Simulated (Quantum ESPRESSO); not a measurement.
# SiC (Moissanite): zone-centre phonons

Aim: the zone-centre modes of SiC (Moissanite).

Method: DFT LDA, scalar-relativistic, plane waves, PseudoDojo norm-conserving pseudopotentials, in Quantum ESPRESSO 7.5.

### 1. Starting point

The structure is hexagonal, space group P6_3mc (No. 186). Conventional cell: a = 3.076 Å, b = 3.076 Å, c = 5.048 Å, α = 90.00°, β = 90.00°, γ = 120.00°. Nearest to Si lie 4 C at 1.87 to 1.94 Å. Nearest to C lie 4 Si at 1.87 to 1.94 Å. Farther neighbours are not listed.

As a file:

```cif
data_structure
_symmetry_space_group_name_H-M 'P 1'
_symmetry_Int_Tables_number 1
_cell_length_a 3.0760
_cell_length_b 3.0760
_cell_length_c 5.0480
_cell_angle_alpha 90.000
_cell_angle_beta 90.000
_cell_angle_gamma 120.000
_cell_volume 41.36
loop_
_atom_site_label
_atom_site_type_symbol
_atom_site_fract_x
_atom_site_fract_y
_atom_site_fract_z
_atom_site_occupancy
Si1 Si 0.33333 0.66667 0.00000 1
Si2 Si 0.66667 0.33333 0.50000 1
C3 C 0.33333 0.66667 0.38500 1
C4 C 0.66667 0.33333 0.88500 1
```

### 2. A first look

A cheap run with smearing and empty bands tells whether the crystal has a gap, which decides between fixed occupations and smearing later on.

probe.in

```
&control
   calculation = 'scf'
   prefix = 'x'
   outdir = './tmp'
   pseudo_dir = './pseudo'
   tprnfor = .true.
   tstress = .true.
   verbosity = 'high'
/
&system
   ibrav = 0
   nat = 4
   ntyp = 2
   ecutwfc = 82.0
   occupations = 'smearing'
   smearing = 'gaussian'
   degauss = 0.01
/
&electrons
   conv_thr = 1.0d-07
   mixing_beta = 0.7
   electron_maxstep = 100
/
ATOMIC_SPECIES
 Si     28.0850  Si.upf
 C      12.0110  C.upf
CELL_PARAMETERS angstrom
     3.076000000    0.000000000    0.000000000
    -1.538000000    2.663894142    0.000000000
     0.000000000    0.000000000    5.048000000
ATOMIC_POSITIONS crystal
 Si     0.333333333   0.666666667   0.000000000
 Si     0.666666667   0.333333333   0.500000000
 C      0.333333333   0.666666667   0.385000000
 C      0.666666667   0.333333333   0.885000000
K_POINTS automatic
 6 6 4 0 0 0
```

Run with:

```
$ OMP_NUM_THREADS=1 mpirun -n 4 pw.x -nk 4 -in probe.in > probe.out
```

Then come: relaxation; self-consistent run for the response; zone-centre response; zone-centre analysis; the LO-TO splitting (1 0 0); the LO-TO splitting (0 0 1); modes along a direction of q (1 1 1). Settings of the main run: cutoff 82 Ry, 9×9×6 k-mesh, fixed occupations, response threshold 1.00e-18, field response on, q point (0, 0, 0).

Q: Predict the highest optical zone-centre mode and lowest optical zone-centre mode.

At the LDA level the optical modes of SiC (Moissanite) at the zone centre (no LO-TO term) run from 259 to 843 cm⁻¹. Along the directions run, the highest mode that the macroscopic field moves lies at 972 cm⁻¹. Lattice motion raises the mean dielectric constant from 6.990 to 10.50.

| Quantity | Value |
| --- | --- |
| volume per atom | 10.1 Å³ |
| gap on the k-mesh | 2.14 eV |
| highest optical zone-centre mode (no LO-TO term) | 843.2 cm⁻¹ |
| lowest optical zone-centre mode | 259.0 cm⁻¹ |
| highest mode moved by the LO-TO term | 972.4 cm⁻¹ |
| mean high-frequency dielectric constant | 6.99 |
| largest Born charge in size (third of the trace) | 2.76 e |
| mean static dielectric constant | 10.5 |
| imaginary optical modes at the zone centre (no q mesh in this session) | none |

Of the 9 optical modes, 4 are Raman active alone, 2 are silent and 3 are both infrared and Raman active. Left out of this account: PBE with PseudoDojo NC, since it is gradient-corrected and no frozen-mode check or second program bears its response out. What is said of the levels holds for those shown. These are harmonic frequencies at zero temperature: anharmonic shifts and linewidths and thermal expansion are left out.

Wall times in the study that this comes from, which may hold more runs than are used here (LDA, SiC, 4 atoms), on shared hosts:

| program | run | k-mesh | cutoff | hardware | runs | wall time |
| --- | --- | --- | --- | --- | --- | --- |
| Quantum ESPRESSO's pw.x | SCF | 6×6×4 | 82 Ry | 4 MPI ranks of Intel Xeon Platinum 8488C (Sapphire Rapids) | 1 | 4.7 s |
| Quantum ESPRESSO's pw.x | cell relaxation | 9×9×6 | 98 Ry | 4 MPI ranks of Intel Xeon Platinum 8488C (Sapphire Rapids) | 1 | 47 s |
| Quantum ESPRESSO's pw.x | SCF | 9×9×6 | 82 Ry | 4 MPI ranks of Intel Xeon Platinum 8488C (Sapphire Rapids) | 1 | 12 s |
| Quantum ESPRESSO's ph.x | phonons by linear response | 9×9×6 | 82 Ry | 4 MPI ranks of Intel Xeon Platinum 8488C (Sapphire Rapids) | 1 | 2.6 min |
| Quantum ESPRESSO's dynmat.x | zone-centre modes, IR and Raman | 9×9×6 | 82 Ry | 1 thread of Intel Xeon Platinum 8488C (Sapphire Rapids) | 4 | 0.61 to 0.62 s each |

Each time is that of one step. Some steps read the files of earlier runs, which need not all be listed here.

[Host names and launcher messages were left out of these logs when they were recorded.]

[Logs are printed without paths, hosts, clocks, repeated set-up lines and the standing remarks that a program may print on its own settings, such as how far it seeks lower states.]

[Hosts, paths, dates, database ids (printed as entryN), source tags and the programs' standing remarks are cut or masked in the printed files.]
